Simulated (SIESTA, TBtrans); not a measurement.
# Green-function transport: point contact of two Ag(111) tips, apexes (Ag and Ag) 3.28 Å apart as built, 3 x 3 cell (relaxed at zero bias, lead layers held)

The experiment to be met: in break junctions of the monovalent metals, Ag among them, the last plateau before tunnelling lies close to 1 G0 and is taken as a one-atom contact (Quantum properties of atomic-sized conductors (review, 2002), arXiv cond-mat/0208239). Aim: how much does the transmission of point contact of two Ag(111) tips, apexes (Ag and Ag) 3.28 Å apart as built, 3 x 3 cell (relaxed at zero bias, lead layers held) hang on the level of theory, and what does each level cost? The current runs along the third cell vector; the first and last atoms are layers of the leads.

Method: PBE, numerical atomic orbitals (SZP), PseudoDojo norm-conserving files converted to PSML; other levels are named step by step, in the first sound run; inputs show where later runs differ, in SIESTA 5.4.2 and TBtrans 5.4.2.

Report form: the programs' logs are mostly left out.

## 1. Starting point

The cell holds 71 atoms: 71 Ag. Its edges and angles: a = 8.803 Å, b = 8.803 Å, c = 27.000 Å, α = 90.0°, β = 90.0°, γ = 60.0°. Regions: left electrode layer, 27 atoms (27 Ag); scattering region, 17 atoms (17 Ag); right electrode layer, 27 atoms (27 Ag). The structure's axis is c.

## 2. Relaxing the channel

The cell was put together by a script, and a conductance hangs on how the channel binds, so the channel relaxes first, in a cell of fixed length. The input lists the atoms that are held; the electrode layers are among them, since they must match the electrode run.

RELAX.fdf

```
SystemLabel RELAX
NumberOfAtoms 71
NumberOfSpecies 1
%block ChemicalSpeciesLabel
  1 47 Ag
%endblock ChemicalSpeciesLabel
LatticeConstant 1.0 Ang
%block LatticeVectors
  8.803479 0.000000 0.000000
  4.401740 7.624037 0.000000
  0.000000 0.000000 27.000436
%endblock LatticeVectors
AtomicCoordinatesFormat Ang
%block AtomicCoordinatesAndAtomicSpecies
  0.000000 0.000000 1.198002 1
  1.467247 2.541346 1.198002 1
  2.934493 5.082691 1.198002 1
  2.934493 0.000000 1.198002 1
  4.401740 2.541346 1.198002 1
  5.868986 5.082691 1.198002 1
  5.868986 0.000000 1.198002 1
  7.336233 2.541346 1.198002 1
  8.803479 5.082691 1.198002 1
  1.467247 0.847115 3.594005 1
  2.934493 3.388461 3.594005 1
  4.401740 5.929806 3.594005 1
  4.401740 0.847115 3.594005 1
  5.868986 3.388461 3.594005 1
  7.336233 5.929806 3.594005 1
  7.336233 0.847115 3.594005 1
  8.803479 3.388461 3.594005 1
  10.270726 5.929806 3.594005 1
  2.934493 1.694230 5.990009 1
  4.401740 4.235576 5.990009 1
  5.868986 6.776922 5.990009 1
  5.868986 1.694230 5.990009 1
  7.336233 4.235576 5.990009 1
  8.803479 6.776922 5.990009 1
  8.803479 1.694230 5.990009 1
  10.270726 4.235576 5.990009 1
  11.737973 6.776922 5.990009 1
  4.401740 2.541346 8.386013 1
  7.336233 2.541346 8.386013 1
  5.868986 5.082691 8.386013 1
  5.868986 3.388461 10.662216 1
  5.868986 3.388461 13.942216 1
  4.401740 2.541346 16.218420 1
  7.336233 2.541346 16.218420 1
  5.868986 5.082691 16.218420 1
  2.934493 1.694230 18.614423 1
  4.401740 4.235576 18.614423 1
  5.868986 6.776922 18.614423 1
  5.868986 1.694230 18.614423 1
  7.336233 4.235576 18.614423 1
  8.803479 6.776922 18.614423 1
  8.803479 1.694230 18.614423 1
  10.270726 4.235576 18.614423 1
  11.737973 6.776922 18.614423 1
  0.000000 0.000000 21.010427 1
  1.467247 2.541346 21.010427 1
  2.934493 5.082691 21.010427 1
  2.934493 0.000000 21.010427 1
  4.401740 2.541346 21.010427 1
  5.868986 5.082691 21.010427 1
  5.868986 0.000000 21.010427 1
  7.336233 2.541346 21.010427 1
  8.803479 5.082691 21.010427 1
  1.467247 0.847115 23.406430 1
  2.934493 3.388461 23.406430 1
  4.401740 5.929806 23.406430 1
  4.401740 0.847115 23.406430 1
  5.868986 3.388461 23.406430 1
  7.336233 5.929806 23.406430 1
  7.336233 0.847115 23.406430 1
  8.803479 3.388461 23.406430 1
  10.270726 5.929806 23.406430 1
  2.934493 1.694230 25.802434 1
  4.401740 4.235576 25.802434 1
  5.868986 6.776922 25.802434 1
  5.868986 1.694230 25.802434 1
  7.336233 4.235576 25.802434 1
  8.803479 6.776922 25.802434 1
  8.803479 1.694230 25.802434 1
  10.270726 4.235576 25.802434 1
  11.737973 6.776922 25.802434 1
%endblock AtomicCoordinatesAndAtomicSpecies
XC.Functional GGA
XC.Authors PBE
PAO.BasisSize SZP
PAO.EnergyShift 0.01 Ry
PAO.SplitNorm 0.15
Mesh.Cutoff 200 Ry
ElectronicTemperature 1000 K
Spin non-polarized
MaxSCFIterations 70
SCF.MustConverge true
SCF.DM.Tolerance 0.001
SCF.H.Tolerance 0.01 eV
SCF.Mixer.Method Pulay
SCF.Mixer.Weight 0.05
SCF.Mixer.History 10
WriteMullikenPop 1
%block kgrid.MonkhorstPack
  2 0 0 0.0
  0 2 0 0.0
  0 0 1 0.0
%endblock kgrid.MonkhorstPack
MD.TypeOfRun Broyden
MD.Steps 30
MD.MaxForceTol 0.06 eV/Ang
MD.MaxDispl 0.15 Ang
Geometry.Must.Converge false
WriteForces true
WriteMDXmol true
%block Geometry.Constraints
  atom [1 -- 27]
  atom [36 -- 71]
%endblock Geometry.Constraints
```

On the command line:

```
$ OMP_NUM_THREADS=1 mpirun -n 8 siesta RELAX.fdf > relax.out
```

Elapsed: 13 min, on 8 MPI ranks of Arm Neoverse V1, shared host; peak memory 1.8 GiB.

The steps of the relaxation:

```
step  energy less that of the first step (eV)
   1                                   0.0000
   3                                  -0.3057
   5                                   2.7672
   7                                   1.9203
   9                                   0.9640
  12                                  -0.2644
  14                                   0.4159
  16                                  -0.4673
  18                                  -0.6655
  20                                  -0.6927
```

The atoms that moved most (Å):

```
atom      dx      dy      dz  length
Ag31   0.000   0.000  -0.264   0.264
Ag32   0.000   0.000   0.264   0.264
Ag34  -0.067   0.038   0.202   0.216
Ag35   0.000  -0.077   0.202   0.216
Ag33   0.066   0.038   0.202   0.216
Ag28   0.060   0.035  -0.202   0.213
Ag29  -0.060   0.035  -0.202   0.213
Ag30   0.000  -0.069  -0.202   0.213
```

This step gave:

* free energy: -299381.3318 eV
* Fermi energy: -2.553 eV
* orbitals: 923
* largest force component on a free atom: 0.04804 eV/Å
* geometry steps: 21

The path lists 10 of the run's 21 geometries, picked evenly, with step numbers rebuilt afterwards that can be off by one. From the first geometry to the last the energy changes by -0.694 eV.

## 3. The electrode

This step: PBE, numerical atomic orbitals (SZP), PseudoDojo norm-conserving files converted to PSML; periodic bulk run (SIESTA 5.4.2).

System of this step: principal layer of the lead. The cell holds 27 atoms: 27 Ag. Cell: a = 8.803 Å, b = 8.803 Å, c = 7.188 Å, α = 90.0°, β = 90.0°, γ = 60.0°. The structure's axis is c.

The half-infinite leads enter through self-energies, which come from the Hamiltonian of one bulk principal layer. This run also gives the lead's Fermi level, to which the junction is matched.

ELEC.fdf

```
SystemLabel ELEC
NumberOfAtoms 27
NumberOfSpecies 1
%block ChemicalSpeciesLabel
  1 47 Ag
%endblock ChemicalSpeciesLabel
LatticeConstant 1.0 Ang
%block LatticeVectors
  8.803479 0.000000 0.000000
  4.401740 7.624037 0.000000
  0.000000 0.000000 7.188011
%endblock LatticeVectors
AtomicCoordinatesFormat Ang
%block AtomicCoordinatesAndAtomicSpecies
  0.000000 0.000000 1.198002 1
  1.467247 2.541346 1.198002 1
  2.934493 5.082691 1.198002 1
  2.934493 0.000000 1.198002 1
  4.401740 2.541346 1.198002 1
  5.868986 5.082691 1.198002 1
  5.868986 0.000000 1.198002 1
  7.336233 2.541346 1.198002 1
  8.803479 5.082691 1.198002 1
  1.467247 0.847115 3.594005 1
  2.934493 3.388461 3.594005 1
  4.401740 5.929806 3.594005 1
  4.401740 0.847115 3.594005 1
  5.868986 3.388461 3.594005 1
  7.336233 5.929806 3.594005 1
  7.336233 0.847115 3.594005 1
  8.803479 3.388461 3.594005 1
  10.270726 5.929806 3.594005 1
  2.934493 1.694230 5.990009 1
  4.401740 4.235576 5.990009 1
  5.868986 6.776922 5.990009 1
  5.868986 1.694230 5.990009 1
  7.336233 4.235576 5.990009 1
  8.803479 6.776922 5.990009 1
  8.803479 1.694230 5.990009 1
  10.270726 4.235576 5.990009 1
  11.737973 6.776922 5.990009 1
%endblock AtomicCoordinatesAndAtomicSpecies
XC.Functional GGA
XC.Authors PBE
PAO.BasisSize SZP
PAO.EnergyShift 0.01 Ry
PAO.SplitNorm 0.15
Mesh.Cutoff 250 Ry
ElectronicTemperature 300 K
Spin non-polarized
MaxSCFIterations 200
SCF.MustConverge true
SCF.DM.Tolerance 0.0001
SCF.H.Tolerance 0.001 eV
SCF.Mixer.Method Pulay
SCF.Mixer.Weight 0.05
SCF.Mixer.History 10
WriteMullikenPop 1
%block kgrid.MonkhorstPack
  3 0 0 0.0
  0 3 0 0.0
  0 0 14 0.0
%endblock kgrid.MonkhorstPack
Diag.ParallelOverK true
TS.HS.Save true
TS.DE.Save true
```

On the command line:

```
$ OMP_NUM_THREADS=1 mpirun -n 8 siesta ELEC.fdf > periodic.lead.out
```

Run time: 31 s. Hardware: 8 MPI ranks; peak memory 1.5 GiB.

Numbers from this step:

* free energy: -113856.1439 eV
* Fermi energy: -2.053 eV
* orbitals: 351
* largest coupling past the next principal layer: 0 eV

SIESTA lists orbital radii in bohr. The longest on the lead's atoms, 6.90 bohr, is 3.65 Å, so two such orbitals overlap up to 7.30 Å; the nearest atoms of layers two apart are 9.73 Å apart. The projectors of the pseudopotentials let the Hamiltonian reach a little farther than the overlap.

A principal layer may touch only the next one. The stored Hamiltonian has no element past the next layer.

## 4. Self-consistent junction, 0 V, case PBE, SZP, periodic

This step: PBE, numerical atomic orbitals (SZP), PseudoDojo norm-conserving files converted to PSML; periodic run of the junction (SIESTA 5.4.2).

System of this step: point contact of two Ag(111) tips, apexes (Ag and Ag) 3.28 Å apart as built, 3 x 3 cell as built, then relaxed. The cell holds 71 atoms: 71 Ag. Cell: a = 8.803 Å, b = 8.803 Å, c = 27.000 Å, α = 90.0°, β = 90.0°, γ = 60.0°. Regions: left electrode layer, 27 atoms (27 Ag); scattering region, 17 atoms (17 Ag); right electrode layer, 27 atoms (27 Ag). The structure's axis is c.

The junction runs as a periodic cell, and its Hamiltonian is saved for the transmission.

DEV.fdf

```
SystemLabel DEV
NumberOfAtoms 71
NumberOfSpecies 1
%block ChemicalSpeciesLabel
  1 47 Ag
%endblock ChemicalSpeciesLabel
LatticeConstant 1.0 Ang
%block LatticeVectors
  8.803479 0.000000 0.000000
  4.401740 7.624037 0.000000
  0.000000 0.000000 27.000436
%endblock LatticeVectors
AtomicCoordinatesFormat Ang
%block AtomicCoordinatesAndAtomicSpecies
  0.000000 0.000000 1.198002 1
  1.467247 2.541346 1.198002 1
  2.934493 5.082691 1.198002 1
  2.934493 0.000000 1.198002 1
  4.401740 2.541346 1.198002 1
  5.868986 5.082691 1.198002 1
  5.868986 0.000000 1.198002 1
  7.336233 2.541346 1.198002 1
  8.803479 5.082691 1.198002 1
  1.467247 0.847115 3.594005 1
  2.934493 3.388461 3.594005 1
  4.401740 5.929806 3.594005 1
  4.401740 0.847115 3.594005 1
  5.868986 3.388461 3.594005 1
  7.336233 5.929806 3.594005 1
  7.336233 0.847115 3.594005 1
  8.803479 3.388461 3.594005 1
  10.270726 5.929806 3.594005 1
  2.934493 1.694230 5.990009 1
  4.401740 4.235576 5.990009 1
  5.868986 6.776922 5.990009 1
  5.868986 1.694230 5.990009 1
  7.336233 4.235576 5.990009 1
  8.803479 6.776922 5.990009 1
  8.803479 1.694230 5.990009 1
  10.270726 4.235576 5.990009 1
  11.737973 6.776922 5.990009 1
  4.461926 2.576097 8.184148 1
  7.276454 2.576005 8.184211 1
  5.869116 5.013593 8.184211 1
  5.868897 3.388408 10.397901 1
  5.868848 3.388383 14.206425 1
  4.467548 2.579340 16.420602 1
  7.269536 2.579524 16.420610 1
  5.868698 5.005842 16.420610 1
  2.934493 1.694230 18.614423 1
  4.401740 4.235576 18.614423 1
  5.868986 6.776922 18.614423 1
  5.868986 1.694230 18.614423 1
  7.336233 4.235576 18.614423 1
  8.803479 6.776922 18.614423 1
  8.803479 1.694230 18.614423 1
  10.270726 4.235576 18.614423 1
  11.737973 6.776922 18.614423 1
  0.000000 0.000000 21.010427 1
  1.467247 2.541346 21.010427 1
  2.934493 5.082691 21.010427 1
  2.934493 0.000000 21.010427 1
  4.401740 2.541346 21.010427 1
  5.868986 5.082691 21.010427 1
  5.868986 0.000000 21.010427 1
  7.336233 2.541346 21.010427 1
  8.803479 5.082691 21.010427 1
  1.467247 0.847115 23.406430 1
  2.934493 3.388461 23.406430 1
  4.401740 5.929806 23.406430 1
  4.401740 0.847115 23.406430 1
  5.868986 3.388461 23.406430 1
  7.336233 5.929806 23.406430 1
  7.336233 0.847115 23.406430 1
  8.803479 3.388461 23.406430 1
  10.270726 5.929806 23.406430 1
  2.934493 1.694230 25.802434 1
  4.401740 4.235576 25.802434 1
  5.868986 6.776922 25.802434 1
  5.868986 1.694230 25.802434 1
  7.336233 4.235576 25.802434 1
  8.803479 6.776922 25.802434 1
  8.803479 1.694230 25.802434 1
  10.270726 4.235576 25.802434 1
  11.737973 6.776922 25.802434 1
%endblock AtomicCoordinatesAndAtomicSpecies
XC.Functional GGA
XC.Authors PBE
PAO.BasisSize SZP
PAO.EnergyShift 0.01 Ry
PAO.SplitNorm 0.15
Mesh.Cutoff 250 Ry
ElectronicTemperature 300 K
Spin non-polarized
MaxSCFIterations 200
SCF.MustConverge true
SCF.DM.Tolerance 0.0001
SCF.H.Tolerance 0.001 eV
SCF.Mixer.Method Pulay
SCF.Mixer.Weight 0.05
SCF.Mixer.History 10
WriteMullikenPop 1
%block kgrid.MonkhorstPack
  3 0 0 0.0
  0 3 0 0.0
  0 0 1 0.0
%endblock kgrid.MonkhorstPack
%block TS.Elecs
  Left
  Right
%endblock TS.Elecs
%block TS.Elec.Left
  HS ELEC.TSHS
  chemical-potential Left
  semi-inf-direction -A3
  electrode-position 1
  bulk false
  Eta 0.0001 eV
  Out-of-core true
  tbt.Out-of-core false
%endblock TS.Elec.Left
%block TS.Elec.Right
  HS ELEC.TSHS
  chemical-potential Right
  semi-inf-direction +A3
  electrode-position end -1
  bulk false
  Eta 0.0001 eV
  Out-of-core true
  tbt.Out-of-core false
%endblock TS.Elec.Right
%block TS.ChemPots
  Left
  Right
%endblock TS.ChemPots
%block TS.ChemPot.Left
  mu V/2
  contour.eq
    begin
      C-Left
      T-Left
    end
%endblock TS.ChemPot.Left
%block TS.Contour.C-Left
  part circle
  from -110.0 eV + V/2 to -10 kT + V/2
  points 40
  method g-legendre
%endblock TS.Contour.C-Left
%block TS.Contour.T-Left
  part tail
  from prev to inf
  points 10
  method g-fermi
%endblock TS.Contour.T-Left
%block TS.ChemPot.Right
  mu -V/2
  contour.eq
    begin
      C-Right
      T-Right
    end
%endblock TS.ChemPot.Right
%block TS.Contour.C-Right
  part circle
  from -110.0 eV - V/2 to -10 kT - V/2
  points 40
  method g-legendre
%endblock TS.Contour.C-Right
%block TS.Contour.T-Right
  part tail
  from prev to inf
  points 10
  method g-fermi
%endblock TS.Contour.T-Right
TS.Elecs.Neglect.Principal true
TS.Contours.Eq.Pole 2.5 eV
%block TS.Contours.nEq
  neq
%endblock TS.Contours.nEq
%block TS.Contour.nEq.neq
  part line
  from -|V|/2 - 5 kT to |V|/2 + 5 kT
  delta 0.02 eV
  method mid-rule
%endblock TS.Contour.nEq.neq
SaveElectrostaticPotential true
DM.UseSaveDM true
SolutionMethod diagon
TS.HS.Save true
```

On the command line:

```
$ OMP_NUM_THREADS=1 mpirun -n 8 siesta DEV.fdf > periodic.scf0.out
```

It took 97 s on 8 MPI ranks; peak memory 1.9 GiB.

Numbers from this step:

```
free energy  : -299384.0024 eV
Fermi energy : -2.533 eV
orbitals     : 923
```

This run is periodic; the leads' self-energies come in only at the next step. The largest force on an atom between the electrode layers is 0.60 eV/Å; atoms there that the relaxation held count too.

## 5. Transmission at zero bias, case PBE, SZP, periodic

This step: PBE, numerical atomic orbitals (SZP), PseudoDojo norm-conserving files converted to PSML; Hamiltonian of the periodic cell between leads' self-energies (TBtrans 5.4.2).

T(E) comes from the Green function of the saved Hamiltonian with both leads attached, energy by energy.

TBT.fdf

```
TS.Voltage 0 eV
TBT.HS DEV.TSHS
%block TBT.k
  4 0 0 0.0
  0 4 0 0.0
  0 0 1 0.0
%endblock TBT.k
%block TBT.Contour.line
  from -0.62 eV to 0.62 eV
  delta 0.04 eV
  method mid-rule
%endblock TBT.Contour.line
TBT.T.Bulk true
TBT.DOS.Gf true
TBT.T.Eig 5
TBT.Elecs.Eta 0.0001 eV
%include DEV.fdf
```

On the command line:

```
$ OMP_NUM_THREADS=1 mpirun -n 8 tbtrans TBT.fdf > periodic.tbt0.out
```

Elapsed: 3 min, on 8 MPI ranks; peak memory 0.81 GiB.

This step gave:

```
transmission at the Fermi level : 0.6098
open channels of the lead       : 7.685
conductance                     : 0.6116 G₀
thermopower                     : -8.027 μV/K
```

One spin. Transmission against energy, zero at the Fermi level:

energy (eV), transmission and a bar from the least value:
```
   -0.600      0.310 
   -0.560      0.328 #
   -0.520      0.348 ###
   -0.480      0.370 ####
   -0.440      0.392 ######
   -0.400      0.416 #######
   -0.360      0.442 #########
   -0.320      0.477 ############
   -0.280      0.471 ###########
   -0.240      0.475 ###########
   -0.200      0.495 #############
   -0.160      0.542 ################
   -0.120      0.547 #################
   -0.080      0.559 #################
   -0.040      0.583 ###################
    0.000      0.610 #####################
    0.040      0.639 #######################
    0.080      0.670 #########################
    0.120      0.704 ###########################
    0.160      0.735 ##############################
    0.200      0.742 ##############################
    0.240      0.568 ##################
    0.280      0.492 #############
    0.320      0.474 ###########
    0.360      0.473 ###########
    0.400      0.479 ############
    0.440      0.487 ############
    0.480      0.496 #############
    0.520      0.507 ##############
    0.560      0.518 ##############
    0.600      0.529 ###############
```

At the mean Fermi level; k in fractions of b1, b2. Transmission by k:

```
   k1         k2  weight        t
-0.25  -5.91e-18   0.125   0.7849
    0          0  0.0625  0.02909
  0.5   1.18e-17  0.0625   0.5639
-0.25       0.25   0.125   0.5546
    0       0.25   0.125   0.7849
 0.25       0.25   0.125   0.7849
  0.5       0.25   0.125   0.5546
-0.25        0.5   0.125   0.5546
    0        0.5  0.0625   0.5639
  0.5        0.5  0.0625   0.5639
```

One spin. Open channels of the lead against energy, zero at the Fermi level:

```
energy (eV)  open channels of the lead
     -0.600                       6.81
     -0.560                       6.81
     -0.520                       6.81
     -0.480                       7.56
     -0.440                       7.56
     -0.400                       7.56
     -0.360                       7.56
     -0.320                       7.68
     -0.280                       7.68
     -0.240                       7.69
     -0.200                       7.69
     -0.160                       7.69
     -0.120                       7.69
     -0.080                       7.69
     -0.040                       7.69
      0.000                       7.69
      0.040                       7.69
      0.080                       7.69
      0.120                       7.69
      0.160                       7.69
      0.200                       7.31
      0.240                       7.31
      0.280                       7.31
      0.320                       7.31
      0.360                       7.31
      0.400                       7.31
      0.440                       7.31
      0.480                       7.31
      0.520                       7.31
      0.560                       7.31
      0.600                       7.31
```

The eigenchannel transmission by energy, zero at the Fermi level:

```
energy (eV)  channel 1  channel 2  channel 3
     -0.600      0.309     1.4e-4     9.9e-5
     -0.560      0.328     1.5e-4     1.1e-4
     -0.480      0.369     1.9e-4     1.3e-4
     -0.440      0.392     2.1e-4     1.5e-4
     -0.360      0.441     2.5e-4     1.9e-4
     -0.320      0.476     2.8e-4     2.1e-4
     -0.240      0.474     3.4e-4     2.6e-4
     -0.200      0.495     3.8e-4     2.9e-4
     -0.160      0.541     4.2e-4     3.2e-4
     -0.080      0.558     5.2e-4     4.0e-4
     -0.040      0.582     5.7e-4     4.4e-4
      0.000      0.609     6.3e-4     4.9e-4
      0.040      0.637     7.0e-4     5.5e-4
      0.080      0.669     7.7e-4     6.1e-4
      0.160      0.734     9.4e-4     7.6e-4
      0.200      0.740     9.3e-4     7.0e-4
      0.240      0.566    0.00103     6.4e-4
      0.320      0.472    0.00124     7.4e-4
      0.360      0.471    0.00137     8.2e-4
      0.440      0.484    0.00166    0.00101
      0.480      0.493    0.00183    0.00112
      0.560      0.514    0.00224    0.00136
      0.600      0.525    0.00248    0.00149
```

The conductance is 0.612 G0. At the Fermi level one eigenchannel carries it, with T = 0.61 (means over the transverse mesh). By hand: With G0 = 2e²/h = 77.48 µS, G = 0.612 × 77.48 µS = 47.4 µS, a resistance of 21.1 kΩ a cell. Mott's formula S = −(π²k²T/3e) d ln T/dE has the factor 7.33 µV/K × eV at 300 K; T(−0.05 eV) = 0.5769 and T(+0.05 eV) = 0.6465 give a slope of 1.14 per eV and S ≈ -8.35 µV/K, against -8.03 from the full integral.

## 6. Self-consistent junction, 0 V, case basis SZ

This step: PBE, numerical atomic orbitals (SZ), PseudoDojo norm-conserving files converted to PSML; periodic run of the junction (SIESTA 5.4.2).

Changed here: basis SZ. A smaller basis is cheaper as a rule and a larger one more complete; the conductance shows what that is worth. The electrode was run again at this level first.

DEV.fdf, as its differences from that of step 4:

```diff
@@ -88,3 +88,3 @@
 XC.Authors PBE
-PAO.BasisSize SZP
+PAO.BasisSize SZ
 PAO.EnergyShift 0.01 Ry
```

On the command line:

```
$ OMP_NUM_THREADS=1 mpirun -n 8 siesta DEV.fdf > sz.scf0.out
```

The job ended after 45 s (8 MPI ranks; peak memory 1.6 GiB).

[end of part 1 of 2]

[Logs are printed without paths, hosts, clocks, repeated set-up lines and the standing remarks that a program may print on its own settings, such as how far it seeks lower states.]

[Hosts, paths, dates, database ids (printed as entryN), source tags and the programs' standing remarks are cut or masked in the printed files.]
